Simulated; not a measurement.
# AlN (F-43m): V_Al-Bi_N, q = −1, part 2 of 2

How does the lattice of AlN (F-43m) respond to V_Al-Bi_N at charge −1, and which states lie at the filling edge? The model is a cell of 54 host atoms with 1 site emptied and Bi put on another atom's site.

Plane-wave PAW DFT, r2SCAN; relaxation and single points of a defect supercell at fixed charge in a uniform background.

So far: The structure; Relaxing the atoms, r2SCAN.

## 3. Single point on the relaxed structure

Level of this step: plane-wave PAW DFT, r2SCAN; single point of a charged defect supercell on the structure relaxed with r2SCAN; PAW set soft_1.

Defect states can disperse in a cell of this size, so the energy is taken again at a 2×2×2 shifted mesh, on the relaxed structure. This run also reports how far each state near the gap is spread.

The sampling is now a 2×2×2 shifted mesh.

File qm1.point/input.yaml:

```yaml
crystal:
  checkpoint: "../qm1.relax.run"
  host: checkpoint
total_charge: -1
basis:
  ecutwfc: 500
  xc_grid: 2
hamiltonian:
  xc: r2scan
  pseudopotentials: { kind: paw, paw: { folder: soft_1 } }
kpoints:
  mp_grid: { grid: [2, 2, 2], shift: [0.5, 0.5, 0.5] }
scf:
  occupations: { method: fermi_dirac, width: 0.01 }
  max_iter: 80
output:
  forces: true
  eigenvalues: true
  charged_corrections:
    epsilon: 4.64
    static_epsilon: 8.51
    defect_position: [0.375, 0.541667, 0.708333]
  eigenstates: { localisation: true }
  populations: true
  band_densities: [{ bands: [v1, v1] }, { bands: [c1, c1] }]
  write_density: true
  write_potential: true
  volumetric_format: npy
checkpoint:
  read: "../qm1.relax.run"
  write: "../qm1.point.run"
  compress: false
  write_wavefunctions: false
  write_every: 100000
```

Launch:

```bash
$ dft run input.yaml --threads 4 --pin off --max-ram 7536MiB --backend cpu --events-out ev --progress --plain --runs-dir out
```

Numbers of over 12 decimals in the logs are rounded to 6 here.

What it wrote:

```text
[...]
crystal.checkpoint: the structure is that of <dir>, a `relax` run, at its step 11: its result, under r2scan at a charge of -1 e; 53 atoms read, 0 with a starting moment; crystal.structure_sha256 for this input is
[...]
Crystal: 53 atoms, lattice volume = 563.102 Å³
Basis set: ecut = 500 eV, 14331 PW (Γ), exchange–correlation on 144×144×144 points (8 copies of the dense FFT grid, shifted against one another)
Bands: 165, of which v1, the nominal top of the filled ones, is band 112 counted from 1 (111 counted from 0)
Symmetry: 1 space group operations
[...]
k-points: 4 of 8 (time reversal used)
[...]
SCF iter   8: F=-36533.849587 eV  HF=-36533.849587 eV  |F-HF|=2.26e-8  |Δ(HF+E_count)|=   1.03e-7  Δρ=2.66e-6  dr2=4.63e-8  dr2_τ=4.44e-9  ethr=4.46e-11  ⟨swp⟩=17.8  Hψ=5246  notcnv=0
SCF 1 converged in 8 iterations: F = -36533.849587 eV  dr2 = 4.63e-8
[...]
SCF converged after 8 iterations
Free energy (F): -36533.849587 eV
[...]
Internal energy: -36533.849572 eV  (E = F + TS)
E sigma→0 (E₀):  -36533.849579 eV
Entropy (-TS):   -0.000015 eV (-0.000 meV/atom)
Fermi energy:    9.962330 eV
[...]
--- Forces (eV/Å), atoms counted from 1 ---
  atom   1  Al     0.06201699     0.01934919     0.03392720
  atom   2  N     -0.04786583    -0.05404401    -0.03989514
  [... 10 atoms left out ...]
  atom  13  Al    -0.01217952    -0.03414529     0.02563704
  [... 4 atoms left out ...]
  atom  18  N      0.01372187     0.16849952    -0.01369755
  [... 6 atoms left out ...]
  atom  25  Al    -0.12950542     0.18640019    -0.06864262
  [... 3 atoms left out ...]
  atom  29  Al     0.09734959    -0.03171977     0.09766695
  atom  30  Bi    -0.10848344    -0.50578432    -0.11069383
  atom  31  Al     0.14293067     0.16129442    -0.03907662
  [... 2 atoms left out ...]
  atom  34  N     -0.01429845     0.16963333     0.00895654
  atom  35  N     -0.18142007    -0.05038541    -0.18489586
  [... 10 atoms left out ...]
  atom  46  Al    -0.06790560     0.18557767    -0.12784916
  [... 3 atoms left out ...]
  atom  50  Al     0.02354481    -0.03010255    -0.00982914
  [... 3 atoms left out ...]
  max |Σ_I F_I| component: 1.09e-2 eV/Å
--- Charged-cell corrections in eV (Makov–Payne, q = -1.000 e, ε = 4.640 of the electrons, 8.510 with the ions) ---
[...]
E_corr1          = +0.542727  (monopole, q²α_M/2εL)
  F Makov-Payne    = n/a  (the rows are of the electrons' constant alone; dft place-levels tells what screens the charge)
[...]
--- Band table (eV) ---
[...]
[... further k-points left out ...]
--- Löwdin populations: 53 sites ---
  site symbol       q [e]
     0     Al      1.8951
     1      N      6.0563
  [... 10 atoms left out ...]
    12     Al      1.9092
  [... 4 atoms left out ...]
    17      N      6.0406
  [... 6 atoms left out ...]
    24     Al      2.1473
  [... 3 atoms left out ...]
    28     Al      2.1637
    29     Bi     14.5178
    30     Al      1.9072
  [... 2 atoms left out ...]
    33      N      6.0411
    34      N      6.0541
  [... 10 atoms left out ...]
    45     Al      2.1470
  [... 3 atoms left out ...]
    49     Al      1.9092
  [... 3 atoms left out ...]
  spilling = 0.008139 (of n_electrons = 224.000000)
--- Band densities, each state counted as filled ---
  window                                       electrons  max residual (eV)  cut levels
  bands: [v1, v1]                               2.000000             3.2e-9           0
  bands: [c1, c1]                               2.000000             2.6e-4           0
```

Wall time 48 s (4 threads of Arm Neoverse V1, shared host); peak memory 2.6 GiB.

Reading the cycles: dr2 is the Hartree energy of the density residual (eV), the measure of convergence; HF is the Harris–Foulkes estimate of the energy, which meets the free energy F at convergence.

Under r2SCAN at a 2×2×2 shifted mesh the largest force component on this structure is 0.51 eV/Å, so it isn't at rest in these settings.

From eigenstates.tsv, first k-point; energies on the run's zero. The participation number counts the atoms that a state is spread over, of 53; bands count from 0.

| spin | band | energy (eV) | occupation | participation | largest share on | share |
| --- | --- | --- | --- | --- | --- | --- |
| both | 106 | 6.819 | 2.00 | 31.1 | N16 | 0.05 |
| both | 107 | 6.832 | 2.00 | 25.6 | N35 | 0.08 |
| both | 108 | 7.114 | 2.00 | 7.2 | N35 | 0.32 |
| both | 109 | 7.383 | 2.00 | 7.0 | N34 | 0.24 |
| both | 110 | 9.673 | 2.00 | 8.3 | Bi30 | 0.25 |
| both | 111 | 9.875 | 2.00 | 8.7 | Bi30 | 0.25 |
| both | 112 | 10.648 | 0.00 | 9.1 | Bi30 | 0.24 |
| both | 113 | 11.957 | 0.00 | 41.7 | Al46 | 0.04 |
| both | 114 | 12.099 | 0.00 | 44.0 | Al9 | 0.05 |
| both | 115 | 12.243 | 0.00 | 47.5 | Al29 | 0.04 |
| both | 116 | 12.591 | 0.00 | 49.2 | Al42 | 0.03 |

Under r2SCAN at the first k-point of a 2×2×2 shifted mesh, the highest filled state is spread over 9 of 53 atoms, and the lowest empty one, 0.77 eV above it, is spread over 9 of 53 atoms.

Valence electrons by atom (Löwdin), nearest atoms first, with the excess over far atoms of the same element, which can also hold differences between inequivalent host sites (the log counts sites from 0):

| atom | distance from the centre (Å) | electrons | excess |
| --- | --- | --- | --- |
| Bi30 | 0.06 | 14.518 | - |
| N18 | 2.53 | 6.041 | -0.017 |
| N34 | 2.53 | 6.041 | -0.016 |
| Al29 | 2.53 | 2.164 | 0.267 |
| Al25 | 2.55 | 2.147 | 0.250 |
| Al46 | 2.56 | 2.147 | 0.250 |
| N35 | 2.57 | 6.054 | -0.003 |
| Al13 | 3.23 | 1.909 | 0.012 |

Smooth density of the highest filled band in the bc plane at fractional x = 0.375, through the centre, with atoms of Al and N and Bi within 0.45 Å of it.

Ten steps, logarithmic in the rise over the least value, from '0' (0.00 Å⁻³) to '9' (0.11 Å⁻³), each cell a mean:
```
00001124456542100001100000
00000134678876421012321000
00000234678988642223443210
11211234567888863465565421
34342245666667875589676532
35444245777558876379966543
24424335788768986447863443
12211223689977985424653121
00100111368997775321232100
00000011136888775310011100
00000012333567764223210000
00000001355434543466531000
11100000147752222589852100
01100000124663101379852000
00000000245543100135543100
00000000135541000013665420
00000000123432000013466531
00000001233321000001344432
11100000245421000111122321
23200000135531000022201111
24410011234531000013310000
13322111357752000122320000
01243211135764100023320000
00122221122333100001210000
```
Columns run along b (9.3 Å), rows up along c (9.3 Å). Atoms in or near the plane, at fractional coordinates: Al at (0.00, 0.00), N at (0.09, 0.08), Al at (0.99, 0.34), N at (0.08, 0.42), Al at (0.99, 0.67), N at (0.09, 0.75), Al at (0.34, 0.03), N at (0.41, 0.09), Al at (0.32, 0.34), N at (0.41, 0.41), Al at (0.33, 0.65), Bi at (0.55, 0.71), Al at (0.66, 0.00), N at (0.75, 0.08) and more.

Smooth density of the lowest empty band in the bc plane at fractional x = 0.375, through the centre, with atoms of Al and N and Bi within 0.45 Å of it.

Ten steps, logarithmic in the rise over the least value, from '0' (0.00 Å⁻³) to '9' (0.14 Å⁻³), each cell a mean:
```
00011246654200000001100000
00001357886421100002321000
00102467887532211222443211
21221467887534541464555432
44463367887415664488666543
56576357887378577579955544
45456436787369449857863443
23224423676436039973553111
01101221355435679985133200
00000110123324688874112210
00000000000113456542111110
00000000011101221366532110
00100000002210001589853210
00100000001210001489963110
00000000012320000135553100
00000000002221000002676420
00000000001221100013566542
32000000011111100012345543
44200000012211100111123334
55411000002321100023211223
56633211112332110013310012
24466421112211111122220001
00477520001210000123321000
00255322321010000011210000
```
Columns run along b (9.3 Å), rows up along c (9.3 Å). Atoms in or near the plane, at fractional coordinates: Al at (0.00, 0.00), N at (0.09, 0.08), Al at (0.99, 0.34), N at (0.08, 0.42), Al at (0.99, 0.67), N at (0.09, 0.75), Al at (0.34, 0.03), N at (0.41, 0.09), Al at (0.32, 0.34), N at (0.41, 0.41), Al at (0.33, 0.65), Bi at (0.55, 0.71), Al at (0.66, 0.00), N at (0.75, 0.08) and more.

Valence density in the bc plane at fractional x = 0.375, through the centre, with atoms of Al and N and Bi within 0.45 Å of it. It is the smooth field of the valence electrons, not physical close to the nuclei.

Ten steps, logarithmic in the rise over the least value, from '_' (0.1 e/Å³) to '@' (7.9 e/Å³), each cell a mean:
```
__..::------::......::::::::::..____..::------::..__
::::::............::::::::........::::::::..........
--==--::..______..::------::....::--====--::..__..::
==++++==::..____..::--======--::::==++**++==::....--
++####**==::..__..::--++**##**==----++####**==::..--
==**####**==::....::--++%%@@@@##++--==**####++--::::
--++**##**++--::..::--++##@@@@@@##==--==****++==::..
..--==++++==--....::--==**%%@@@@%%++::::--====--..__
__..::------::..__..::--==**##%%##++::....::::::..__
::::::..............::::----==++++==::..______....::
====--::..__..::--------::::::::------::..______..--
++**++==::....::==++++==--::....::--====--..____..--
++####**==::..::==**##**++--....::==++**++==::....--
++######**==::::--++######++--..::==**####**==::..--
--++**##**==::..::==**####++==::..--++**####++--....
..--==++++==::____::==++++++==::__..--++****++==..__
__..::------::..__..::--------::____..----==----::__
::::::........::::::::::..........::::::::::::::::..
--==--::..__..::--====--::..__..::--==--::........::
==++++==::....::==++**++==::....::==++++==--..__..--
++**##**==::..::==**####**==::..::==**####++--....--
==**####**==::::--++######++--::::==**####**==--..::
--++**##**++--..::--++****++==::..--==**##**++--::..
..--==++++==--..__..--======--::__..::==++++==--..__
```
Columns run along b (9.3 Å), rows up along c (9.3 Å). Atoms in or near the plane, at fractional coordinates: Al at (0.00, 0.00), N at (0.09, 0.08), Al at (0.99, 0.34), N at (0.08, 0.42), Al at (0.99, 0.67), N at (0.09, 0.75), Al at (0.34, 0.03), N at (0.41, 0.09), Al at (0.32, 0.34), N at (0.41, 0.41), Al at (0.33, 0.65), Bi at (0.55, 0.71), Al at (0.66, 0.00), N at (0.75, 0.08) and more.

From the caveats of place-levels on the r2SCAN run of this state at a 2×2×2 shifted mesh, each cut to its opening words:

- charge −1: its alignment with the host at atomic sites is doubtful: the mean over the far sites moves by +0.0729 eV from their farther parts to their nearer, more than [...]
- charge −1: its sublattices stand up to 0.0109 Å off the host's, which by the two runs' forces adds about +0.01 eV to its energy against the host's, and moves the band [...]
- charge −1: its displacements don't fall off away from the defect: farther atoms stand 0.031 Å off the host's places

## 4. Summary of results

| Quantity | Value |
| --- | --- |
| charge | −1 |
| total moment | none, the run has no spin polarisation |
| energy over the lowest state of this charge, uncorrected | 0.07 eV |
| energy gained in the first finished relaxation of this state as set up | 17.37 eV, from the randomly displaced start |
| largest displacement from the ideal sites | 0.99 Å |
| atoms nearest to the centre | Bi 0.06, N 2.53, N 2.53, Al 2.53, Al 2.55, Al 2.56, N 2.57 Å |
| correction by place-levels, image charge and alignment (r2SCAN) | -0.10 eV |
| highest filled state at the first k-point | spread over 9 of 53 atoms |
| lowest empty state at the first k-point | 0.77 eV above it, spread over 9 of 53 atoms |

**Reading.** At charge −1 the cell relaxes by 17.37 eV from its start (a figure that depends in part on that start) in its first finished relaxation; after the last one (r2SCAN) atoms stand up to 0.99 Å from the ideal sites; at the first k-point the highest filled state is spread over 9 of 53 atoms and the lowest empty one lies 0.77 eV above it. place-levels (r2SCAN) holds charge −1 at 2 μB (lowest) and 0 μB (0.07 eV over the lowest), and puts (0/−1) at 3.26 eV and (−1/−2) at 4.02 eV above the valence top, with a gap of 3.92 eV. Another run of this charge, with another spin or start, lies 0.07 eV lower under r2SCAN at a 2×2×2 shifted mesh, a margin that sampling or further relaxation can turn. The energy fell by 17.367 eV from the randomly displaced start; against the sites as typed, Bi30 ends farthest off, by 0.99 Å, once the mean shift is taken out. Limits: r2SCAN makes the gap too small and tends to spread out bound carriers; spin–orbit coupling, which can matter with heavy atoms, is left out; force components of up to 0.51 eV/Å remain in a run at the final settings.

[Logs are printed without paths, hosts, clocks, repeated set-up lines and the standing remarks that a program may print on its own settings, such as how far it seeks lower states.]

[Hosts, paths, dates, database ids (printed as entryN), source tags and the programs' standing remarks are cut or masked in the printed files.]

[A defect's name tells the site on which it was built; relaxed atoms can leave that site.]

[For some hosts the program warned that the k-mesh of the response run may be too coarse for force constants and the static dielectric constant; such warnings are not shown here.]
